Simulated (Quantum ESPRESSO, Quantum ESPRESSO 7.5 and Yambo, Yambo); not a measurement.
# A GW chain in Yambo: NaC (Immm)

Aim: the G0W0 gap of NaC (Immm) on PBE, step by step.

Method: PBE and many-body steps on it, plane waves, in Quantum ESPRESSO 7.5 and Yambo 5.3.0.

### Step 1. The structure

It takes space group Immm (No. 71, orthorhombic). Conventional cell: a = 4.189 Å, b = 5.386 Å, c = 6.401 Å, α = 90.00°, β = 90.00°, γ = 90.00°. Nearest to Na lie 6 C at 2.59 to 2.73 Å. Nearest to C lie 1 C at 1.26 Å and 6 Na at 2.59 to 2.73 Å. Farther neighbours are not listed.

Geometry: measured (diffraction); atoms relaxed with PBE. The runs that relaxed it are not among those shown.

### Step 2. Ground state

This step: Quantum ESPRESSO 7.5; DFT, PBE, plane waves, norm-conserving pseudopotentials.

The ground-state density comes first.

The input, pw.in:

```
&control
  calculation = 'scf'
  prefix = 'x'
  outdir = 'o'
  pseudo_dir = 'pseudo'
/
&system
  ibrav = 0
  nat = 4
  ntyp = 2
  ecutwfc = 76.0
  nbnd = 19
  force_symmorphic = .true.
/
&electrons
  conv_thr = 1e-10
  electron_maxstep = 80
  mixing_beta = 0.5
/
ATOMIC_SPECIES
  Na 22.99 Na.upf
  C 12.011 C.upf
CELL_PARAMETERS angstrom
  -2.0946500000 2.6931000000 3.2003500000
  2.0946500000 -2.6931000000 3.2003500000
  2.0946500000 2.6931000000 -3.2003500000
ATOMIC_POSITIONS crystal
  Na 0.7545878557 0.7545878557 0.0000000000
  Na 0.2454121443 0.2454121443 0.0000000000
  C 0.6170913935 0.0000000000 0.6170913935
  C 0.3829086065 0.0000000000 0.3829086065
K_POINTS automatic
  6 6 6 0 0 0
```

Run with:

```console
$ OMP_NUM_THREADS=1 mpirun -n 4 pw.x -nk 4 -in pw.in > pw.out
```

Output:

```text
Program PWSCF v.7.5 starts

     This program is part of the open-source Quantum ESPRESSO suite
     for quantum simulation of materials; please cite
         "P. Giannozzi et al., J. Phys.:Condens. Matter 21 395502 (2009);
         "P. Giannozzi et al., J. Phys.:Condens. Matter 29 465901 (2017);
         "P. Giannozzi et al., J. Chem. Phys. 152 154105 (2020);
     in publications or presentations arising from this work. More details at
     Message from routine setup:
     using ibrav=0 with symmetry is DISCOURAGED, use correct ibrav instead

     G-vector sticks info

     bravais-lattice index     =            0
     lattice parameter (alat)  =       8.8399  a.u.
     unit-cell volume          =     487.3242 (a.u.)^3
     number of atoms/cell      =            4
     number of atomic types    =            2
     number of electrons       =        26.00
     number of Kohn-Sham states=           19
     kinetic-energy cutoff     =      76.0000  Ry
     charge density cutoff     =     304.0000  Ry
     scf convergence threshold =      1.0E-10
     mixing beta               =       0.5000
     number of iterations used =            8  plain     mixing
     Exchange-correlation= PBE
                           (   1   4   3   4   0   0   0)

     celldm(1)=   8.839917  celldm(2)=   0.000000  celldm(3)=   0.000000
     celldm(4)=   0.000000  celldm(5)=   0.000000  celldm(6)=   0.000000

     crystal axes: (cart. coord. in units of alat)
               a(1) = (  -0.447777   0.575709   0.684145 )
               a(2) = (   0.447777  -0.575709   0.684145 )
               a(3) = (   0.447777   0.575709  -0.684145 )

     reciprocal axes: (cart. coord. in units 2 pi/alat)
               b(1) = (  0.000000  0.868494  0.730839 )
               b(2) = (  1.116626 -0.000000  0.730839 )
               b(3) = (  1.116626  0.868494  0.000000 )
     Pseudo is Norm-conserving, Zval =  9.0
     Generated using ONCVPSP code by D. R. Hamann
     Using radial grid of 1992 points,  4 beta functions with:
     Pseudo is Norm-conserving + core correction, Zval =  4.0
     Generated using ONCVPSP code by D. R. Hamann
     Using radial grid of 1248 points,  4 beta functions with:
     Na                9.00    22.99000     Na( 1.00)
     C                 4.00    12.01100     C ( 1.00)

      8 Sym. Ops., with inversion, found

   Cartesian axes

     site n.     atom                  positions (alat units)
         1        Na     tau(   1) = (   0.0000000  -0.0000000   1.0324950  )
         2        Na     tau(   2) = (  -0.0000000  -0.0000000   0.3357950  )
         3        C      tau(   3) = (  -0.0000000   0.7105304   0.0000000  )
         4        C      tau(   4) = (  -0.0000000   0.4408880  -0.0000000  )

     number of k points=    46
                       cart. coord. in units 2pi/alat
        k(    1) = (   0.0000000   0.0000000   0.0000000), wk =   0.0092593
        k(    2) = (   0.1861044   0.1447490   0.0000000), wk =   0.0370370
        k(    3) = (   0.3722088   0.2894980   0.0000000), wk =   0.0370370
        k(    4) = (  -0.5583132  -0.4342470   0.0000000), wk =   0.0185185
        k(    5) = (   0.1861044  -0.0000000   0.1218065), wk =   0.0370370
        k(    6) = (   0.3722088   0.1447490   0.1218065), wk =   0.0740741
        k(    7) = (   0.5583132   0.2894980   0.1218065), wk =   0.0740741
        k(    8) = (  -0.3722088  -0.4342470   0.1218065), wk =   0.0740741
        k(    9) = (  -0.1861044  -0.2894980   0.1218065), wk =   0.0740741
        k(   10) = (   0.0000000  -0.1447490   0.1218065), wk =   0.0370370
     [... 34 further rows ...]
        k(   45) = (  -0.7444176  -0.0000000  -0.0000000), wk =   0.0185185
        k(   46) = (  -1.1166263  -0.8684941  -0.7308392), wk =   0.0092593

     Dense  grid:    43609 G-vectors     FFT dimensions: (  50,  50,  50)

     Initial potential from superposition of free atoms

     starting charge      25.9874, renormalised to      26.0000
     Starting wfcs are   18 randomized atomic wfcs +    1 random wfcs

     per-process dynamical memory:    50.0 Mb

     Self-consistent Calculation

     iteration #  1     ecut=    76.00 Ry     beta= 0.50

     total energy              =    -206.71429846 Ry
     estimated scf accuracy    <       0.74247415 Ry

     iteration #  2     ecut=    76.00 Ry     beta= 0.50

     total energy              =    -206.88242293 Ry
     estimated scf accuracy    <       0.02985253 Ry

     iteration #  3     ecut=    76.00 Ry     beta= 0.50

     total energy              =    -206.88573363 Ry
     estimated scf accuracy    <       0.00442779 Ry

     iteration #  4     ecut=    76.00 Ry     beta= 0.50

     total energy              =    -206.88603551 Ry
     estimated scf accuracy    <       0.00004551 Ry

     iteration #  5     ecut=    76.00 Ry     beta= 0.50

     total energy              =    -206.88605137 Ry
     estimated scf accuracy    <       0.00000648 Ry

     iteration #  6     ecut=    76.00 Ry     beta= 0.50

     total energy              =    -206.88605346 Ry
     estimated scf accuracy    <       0.00000025 Ry

     iteration #  7     ecut=    76.00 Ry     beta= 0.50

     total energy              =    -206.88605359 Ry
     estimated scf accuracy    <       0.00000002 Ry

     iteration #  8     ecut=    76.00 Ry     beta= 0.50

     total energy              =    -206.88605359 Ry
     estimated scf accuracy    <          1.2E-09 Ry

     iteration #  9     ecut=    76.00 Ry     beta= 0.50

     End of self-consistent calculation

          k = 0.0000 0.0000 0.0000 (  5449 PWs)   bands (ev):

   -48.7325 -48.7228 -20.6940 -20.6900 -20.6807 -20.6622 -20.6453 -20.6180
   -10.6096  -1.3757  -0.2869   0.4866   0.5778   5.6895   6.9504   7.1174
    10.4413  11.7634  12.2830

          k = 0.1861 0.1447 0.0000 (  5459 PWs)   bands (ev):

   -48.7319 -48.7233 -20.6958 -20.6878 -20.6744 -20.6714 -20.6499 -20.6167
   -10.5701  -1.6016  -0.1142   0.3998   0.6508   5.8230   6.3987   7.3157
    10.4209  11.0859  12.0817

          k = 0.3722 0.2895 0.0000 (  5449 PWs)   bands (ev):

   -48.7307 -48.7243 -20.6998 -20.6970 -20.6917 -20.6531 -20.6516 -20.6141
   -10.4910  -1.8484  -0.1787   0.2427   1.0327   5.2563   6.0168   8.2479
    10.6227  10.7329  11.0695

          k =-0.5583-0.4342 0.0000 (  5450 PWs)   bands (ev):

     [... further k-points ...]

     highest occupied, lowest unoccupied level (ev):     1.2673    4.7597

!    total energy              =    -206.88605360 Ry
     estimated scf accuracy    <          7.8E-11 Ry

     The total energy is the sum of the following terms:
     one-electron contribution =    -152.30537212 Ry
     hartree contribution      =      81.47973299 Ry
     xc contribution           =     -35.94469480 Ry
     ewald contribution        =    -100.11571967 Ry

     convergence has been achieved in   9 iterations

     XML data file, charge density, pseudopotentials, collected wavefunctions

=------------------------------------------------------------------------------=
   JOB DONE.
=------------------------------------------------------------------------------=
```

Run time: 22 s. Hardware: 4 MPI ranks of Arm Neoverse V1, shared host; peak memory 0.36 GiB; 86 s of CPU time.

Numbers from this step:

| Property | Result |
| --- | --- |
| total energy | -2814.8282 eV |
| gap | 3.492 eV |
| k of the valence top | 0.1667, 0.1667, 0.3333 |
| k of the conduction bottom | 0, 0, -0.5 |
| least direct gap | 3.517 eV |

The gap is indirect, with the least direct gap 0.02 eV higher.

### Step 3. Bands along the symmetry lines

The cheap functional maps the bands first; the places of the edges decide which points the dearer methods must see.

The input, pw.in:

```
&control
  calculation = 'bands'
  prefix = 'x'
  outdir = 'o'
  pseudo_dir = 'pseudo'
/
&system
  ibrav = 0
  nat = 4
  ntyp = 2
  ecutwfc = 76.0
  nbnd = 19
  force_symmorphic = .true.
/
&electrons
  conv_thr = 1e-9
  electron_maxstep = 80
  diago_full_acc = .true.
  diago_thr_init = 5e-6
/
ATOMIC_SPECIES
  Na 22.99 Na.upf
  C 12.011 C.upf
CELL_PARAMETERS angstrom
  -2.0946500000 2.6931000000 3.2003500000
  2.0946500000 -2.6931000000 3.2003500000
  2.0946500000 2.6931000000 -3.2003500000
ATOMIC_POSITIONS crystal
  Na 0.7545878557 0.7545878557 0.0000000000
  Na 0.2454121443 0.2454121443 0.0000000000
  C 0.6170913935 0.0000000000 0.6170913935
  C 0.3829086065 0.0000000000 0.3829086065
K_POINTS crystal
  92
  0.00000000 0.00000000 0.00000000 1
  0.06250000 0.06250000 -0.06250000 1
  0.12500000 0.12500000 -0.12500000 1
  0.18750000 0.18750000 -0.18750000 1
  0.25000000 0.25000000 -0.25000000 1
  0.31250000 0.31250000 -0.31250000 1
  0.37500000 0.37500000 -0.37500000 1
  0.43750000 0.43750000 -0.43750000 1
  0.50000000 0.50000000 -0.50000000 1
  0.48213684 0.51786316 -0.48213684 1
  0.46427367 0.53572632 -0.46427367 1
  0.44641051 0.55358949 -0.44641051 1
  0.42854735 0.57145265 -0.42854735 1
  0.41068419 0.58931581 -0.41068419 1
  0.39282102 0.60717898 -0.39282102 1
  0.37495786 0.62504214 -0.37495786 1
  0.35709470 0.64290530 -0.35709470 1
  -0.35709470 0.35709470 0.35709470 1
  -0.31245786 0.31245786 0.31245786 1
  -0.26782102 0.26782102 0.26782102 1
  -0.22318419 0.22318419 0.22318419 1
  -0.17854735 0.17854735 0.17854735 1
  -0.13391051 0.13391051 0.13391051 1
  -0.08927367 0.08927367 0.08927367 1
  -0.04463684 0.04463684 0.04463684 1
  0.00000000 0.00000000 0.00000000 1
  0.05337891 -0.05337891 0.05337891 1
  0.10675782 -0.10675782 0.10675782 1
  0.16013673 -0.16013673 0.16013673 1
  0.21351564 -0.21351564 0.21351564 1
  0.26689455 -0.26689455 0.26689455 1
  0.32027346 -0.32027346 0.32027346 1
  0.37365237 -0.37365237 0.37365237 1
  0.42703128 -0.42703128 0.42703128 1
  0.57296872 0.42703128 -0.42703128 1
  0.56384763 0.43615237 -0.43615237 1
  0.55472654 0.44527346 -0.44527346 1
  0.54560545 0.45439455 -0.45439455 1
  0.53648436 0.46351564 -0.46351564 1
  0.52736327 0.47263673 -0.47263673 1
  0.51824218 0.48175782 -0.48175782 1
  0.50912109 0.49087891 -0.49087891 1
  0.50000000 0.50000000 -0.50000000 1
  0.00000000 0.00000000 0.00000000 1
  0.00000000 0.06250000 0.00000000 1
  0.00000000 0.12500000 0.00000000 1
  0.00000000 0.18750000 0.00000000 1
  0.00000000 0.25000000 0.00000000 1
  0.00000000 0.31250000 0.00000000 1
  0.00000000 0.37500000 0.00000000 1
  0.00000000 0.43750000 0.00000000 1
  0.00000000 0.50000000 0.00000000 1
  0.03125000 0.46875000 0.03125000 1
  0.06250000 0.43750000 0.06250000 1
  0.09375000 0.40625000 0.09375000 1
  0.12500000 0.37500000 0.12500000 1
  0.15625000 0.34375000 0.15625000 1
  0.18750000 0.31250000 0.18750000 1
  0.21875000 0.28125000 0.21875000 1
  0.25000000 0.25000000 0.25000000 1
  0.28125000 0.21875000 0.21875000 1
  0.31250000 0.18750000 0.18750000 1
  0.34375000 0.15625000 0.15625000 1
  0.37500000 0.12500000 0.12500000 1
  0.40625000 0.09375000 0.09375000 1
  0.43750000 0.06250000 0.06250000 1
  0.46875000 0.03125000 0.03125000 1
  0.50000000 0.00000000 0.00000000 1
  0.43750000 0.00000000 0.00000000 1
  0.37500000 0.00000000 0.00000000 1
  0.31250000 0.00000000 0.00000000 1
  0.25000000 0.00000000 0.00000000 1
  0.18750000 0.00000000 0.00000000 1
  0.12500000 0.00000000 0.00000000 1
  0.06250000 0.00000000 0.00000000 1
  0.00000000 0.00000000 0.00000000 1
  0.00000000 0.00000000 0.06250000 1
  0.00000000 0.00000000 0.12500000 1
  0.00000000 0.00000000 0.18750000 1
  0.00000000 0.00000000 0.25000000 1
  0.00000000 0.00000000 0.31250000 1
  0.00000000 0.00000000 0.37500000 1
  0.00000000 0.00000000 0.43750000 1
  0.00000000 0.00000000 0.50000000 1
  0.03125000 0.03125000 0.46875000 1
  0.06250000 0.06250000 0.43750000 1
  0.09375000 0.09375000 0.40625000 1
  0.12500000 0.12500000 0.37500000 1
  0.15625000 0.15625000 0.34375000 1
  0.18750000 0.18750000 0.31250000 1
  0.21875000 0.21875000 0.28125000 1
  0.25000000 0.25000000 0.25000000 1
```

Output:

```text
[banner, memory and clock lines left out]
Program PWSCF v.7.5 starts

     Atomic positions and unit cell read from directory:
     o/x.save/

     Message from routine setup:
     using ibrav=0 with symmetry is DISCOURAGED, use correct ibrav instead

     G-vector sticks info

     bravais-lattice index     =            0
     lattice parameter (alat)  =       8.8399  a.u.
     unit-cell volume          =     487.3242 (a.u.)^3
     number of atoms/cell      =            4
     number of atomic types    =            2
     number of electrons       =        26.00
     number of Kohn-Sham states=           19
     kinetic-energy cutoff     =      76.0000  Ry
     charge density cutoff     =     304.0000  Ry
     Exchange-correlation= PBE
                           (   1   4   3   4   0   0   0)

     celldm(1)=   8.839917  celldm(2)=   0.000000  celldm(3)=   0.000000
     celldm(4)=   0.000000  celldm(5)=   0.000000  celldm(6)=   0.000000

     crystal axes: (cart. coord. in units of alat)
               a(1) = (  -0.447777   0.575709   0.684145 )
               a(2) = (   0.447777  -0.575709   0.684145 )
               a(3) = (   0.447777   0.575709  -0.684145 )

     reciprocal axes: (cart. coord. in units 2 pi/alat)
               b(1) = (  0.000000  0.868494  0.730839 )
               b(2) = (  1.116626 -0.000000  0.730839 )
               b(3) = (  1.116626  0.868494  0.000000 )
     Pseudo is Norm-conserving, Zval =  9.0
     Generated using ONCVPSP code by D. R. Hamann
     Using radial grid of 1992 points,  4 beta functions with:
     Pseudo is Norm-conserving + core correction, Zval =  4.0
     Generated using ONCVPSP code by D. R. Hamann
     Using radial grid of 1248 points,  4 beta functions with:
     Na                9.00    22.99000     Na( 1.00)
     C                 4.00    12.01100     C ( 1.00)

      8 Sym. Ops., with inversion, found

   Cartesian axes

     site n.     atom                  positions (alat units)
         1        Na     tau(   1) = (   0.0000000  -0.0000000   1.0324950  )
         2        Na     tau(   2) = (  -0.0000000  -0.0000000   0.3357950  )
         3        C      tau(   3) = (  -0.0000000   0.7105304   0.0000000  )
         4        C      tau(   4) = (  -0.0000000   0.4408880  -0.0000000  )

     number of k points=    92
                       cart. coord. in units 2pi/alat
        k(    1) = (   0.0000000   0.0000000   0.0000000), wk =   0.0217391
        k(    2) = (   0.0000000   0.0000000   0.0913549), wk =   0.0217391
        k(    3) = (   0.0000000   0.0000000   0.1827098), wk =   0.0217391
[...]
[... 80 further rows ...]
        k(   91) = (   0.5583132   0.4342470   0.3197422), wk =   0.0217391
        k(   92) = (   0.5583132   0.4342470   0.3654196), wk =   0.0217391

     Dense  grid:    43609 G-vectors     FFT dimensions: (  50,  50,  50)

     The potential is recalculated from file :
     o/x.save/charge-density

     Starting wfcs are   18 randomized atomic wfcs +    1 random wfcs

     Band Structure Calculation

     End of band structure calculation

          k = 0.0000 0.0000 0.0000 (  5449 PWs)   bands (ev):

   -48.7325 -48.7227 -20.6939 -20.6899 -20.6806 -20.6622 -20.6452 -20.6180
   -10.6095  -1.3757  -0.2869   0.4867   0.5779   5.6896   6.9505   7.1174
    10.4413  11.7633  12.2831

          k = 0.0000 0.0000 0.0914 (  5435 PWs)   bands (ev):

   -48.7323 -48.7229 -20.6908 -20.6905 -20.6811 -20.6618 -20.6448 -20.6214
[...]
10.3018  11.5416  11.7209

          k = 0.0000 0.0000 0.1827 (  5445 PWs)   bands (ev):

[...]
9.8904  10.7533  11.6468

          k =-0.0000 0.0000 0.2741 (  5447 PWs)   bands (ev):

[...]
k =-0.0000 0.0000 0.5481 (  5433 PWs)   bands (ev):

[...]
k =-0.0000 0.0000 0.6395 (  5430 PWs)   bands (ev):

[...]
k = 0.0399-0.0000 0.7308 (  5423 PWs)   bands (ev):

[...]
k = 0.0798-0.0000 0.7308 (  5433 PWs)   bands (ev):

[...]
k = 0.1197-0.0000 0.7308 (  5447 PWs)   bands (ev):

[...]
k = 0.6978-0.0000-0.0000 (  5429 PWs)   bands (ev):

[...]
k = 0.5981 0.0000-0.0000 (  5453 PWs)   bands (ev):

[...]
k = 0.4984-0.0000-0.0000 (  5471 PWs)   bands (ev):

[...]
k = 0.2991 0.0000-0.0000 (  5457 PWs)   bands (ev):

[...]
k = 0.0997-0.0000-0.0000 (  5441 PWs)   bands (ev):

[...]
k =-0.0000 0.2782-0.0000 (  5434 PWs)   bands (ev):

[...]
k =-0.0000 0.5563-0.0000 (  5446 PWs)   bands (ev):

[...]
k =-0.0000 0.1267 0.7308 (  5418 PWs)   bands (ev):

[...]
k =-0.0000 0.0951 0.7308 (  5414 PWs)   bands (ev):

[...]
k =-0.0000 0.0634 0.7308 (  5406 PWs)   bands (ev):

[...]
k =-0.0000 0.0475 0.7308 (  5416 PWs)   bands (ev):

[...]
k = 0.4885-0.0000 0.3197 (  5480 PWs)   bands (ev):

[...]
k = 0.5583-0.0000 0.3654 (  5468 PWs)   bands (ev):

[...]
k = 0.5583 0.4342 0.3197 (  5438 PWs)   bands (ev):

[...]
9.6045  10.5908  10.9238

          k = 0.5583 0.4342 0.3654 (  5436 PWs)   bands (ev):

   -48.7280 -48.7269 -20.7052 -20.7000 -20.6635 -20.6504 -20.6478 -20.6458
   -10.4509  -1.8503  -0.3962   0.0965   1.2748   5.0645   6.3293   8.9973
     9.5832  10.5836  10.9325

     XML data file, pseudopotentials, collected wavefunctions
```

Run time: 12 s. Hardware: 4 MPI ranks; peak memory 0.26 GiB.

Numbers from this step:

* gap: 3.485 eV
* k of the valence top: 0.25, 0.25, 0.25
* k of the conduction bottom: 0, 0, 0.5
* least direct gap: 3.517 eV

The gap is 3.485 eV, −0.007 eV from the run before at this level.

Electronic bands along the path, in eV, zero at the top of the highest filled band:

```
     point  band 10  band 11  band 12  band 13  band 14  band 15  band 16  band 17
         Γ    -2.65    -1.56    -0.79    -0.70     4.41     5.68     5.84     9.17
   halfway    -2.91    -1.87    -0.82    -0.43     5.33     6.14     6.24     7.35
         X    -3.14    -1.86    -0.93    -0.47     5.85     6.72     6.73     7.02
   halfway    -3.09    -1.79    -1.11    -0.45     5.82     6.25     6.60     7.40
        F2    -2.97    -1.58    -1.48    -0.42     5.47     5.74     6.25     7.77
jump to Σ0    -2.97    -1.58    -1.48    -0.42     5.47     5.74     6.25     7.77
   halfway    -2.66    -1.87    -0.97    -0.56     4.85     5.00     5.78     8.45
         Γ    -2.65    -1.56    -0.79    -0.70     4.41     5.68     5.84     9.17
   halfway    -3.33    -1.20    -0.76    -0.36     4.74     5.45     5.80     7.52
        Y0    -3.21    -1.81    -0.91    -0.37     5.79     6.28     6.57     6.89
jump to U0    -3.21    -1.81    -0.91    -0.37     5.79     6.28     6.57     6.89
   halfway    -3.16    -1.85    -0.93    -0.44     5.83     6.58     6.68     6.98
         X    -3.14    -1.86    -0.93    -0.47     5.85     6.72     6.73     7.02
 jump to Γ    -2.65    -1.56    -0.79    -0.70     4.41     5.68     5.84     9.17
   halfway    -2.70    -1.82    -0.85    -0.62     4.60     5.60     5.97     8.73
         R    -2.74    -1.97    -0.92    -0.66     4.23     6.32     6.39     7.48
   halfway    -2.95    -1.85    -1.02    -0.31     3.98     5.41     7.63     7.84
         W    -3.13    -1.67    -1.18     0.00     3.79     5.05     7.72     8.31
   halfway    -3.30    -1.30    -1.15    -0.10     4.46     4.79     7.20     8.58
         S    -3.45    -1.14    -0.78    -0.32     4.53     5.81     6.13     7.74
   halfway    -3.13    -1.21    -0.74    -0.63     4.56     5.83     5.86     8.10
         Γ    -2.65    -1.56    -0.79    -0.70     4.41     5.68     5.84     9.17
   halfway    -3.02    -1.39    -0.96    -0.45     4.52     4.66     6.43     9.33
         T    -3.20    -1.54    -1.10    -0.03     3.48     4.79     8.07     8.78
   halfway    -3.16    -1.60    -1.14    -0.02     3.63     4.92     7.90     8.57
         W    -3.13    -1.67    -1.18     0.00     3.79     5.05     7.72     8.31
```

The electronic bands as a text plot (rows in eV, shown from -8.0 to 7.8 only; labels by their first letter):

```
    7.5 |   +    +++         ++        ++++++++  ++         +   +
    6.8 |    +++++             ++++      +     ++          +
    6.2 |+++++++++++      +   +++ + +++++        ++++++ +++
    5.5 |++ ++   +++++++++++++++++ ++++  ++      +++ ++++
    4.8 | ++       ++++++   +++    +++     ++++++++++    ++++++++
    4.2 |+               +++          +++++   +      ++++  +
    3.5 |                                  +++              +++++
    2.9 |
    2.2 |
    1.5 |
    0.9 |
    0.2 |                                  ****             *****
   -0.4 |**********************************    *************
   -1.1 |  ******** *********************************************
   -1.7 |******************    ****************       ***  ******
   -2.4 |*           ******        ****               **
   -3.1 | ***********      *** ****    *********   ***  *********
   -3.7 |                     *                 ***
   -4.4 |
   -5.0 |
   -5.7 |
   -6.4 |
   -7.0 |
   -7.7 |
         Γ     X F|Σ      Γ     YX|Γ    R   W    S     Γ     T  W
```

[end of part 1 of 3]

[Paths, hosts, dates, memory and timing lines, banners, echoed tables and standing remarks are left out of the program output.]

[Logs are printed without paths, hosts, clocks, repeated set-up lines and the standing remarks that a program may print on its own settings, such as how far it seeks lower states.]

[Runs of the session that timed out or met a known fault of the program may be left out.]

[Hosts, paths, dates, database ids (printed as entryN), source tags and the programs' standing remarks are cut or masked in the printed files.]
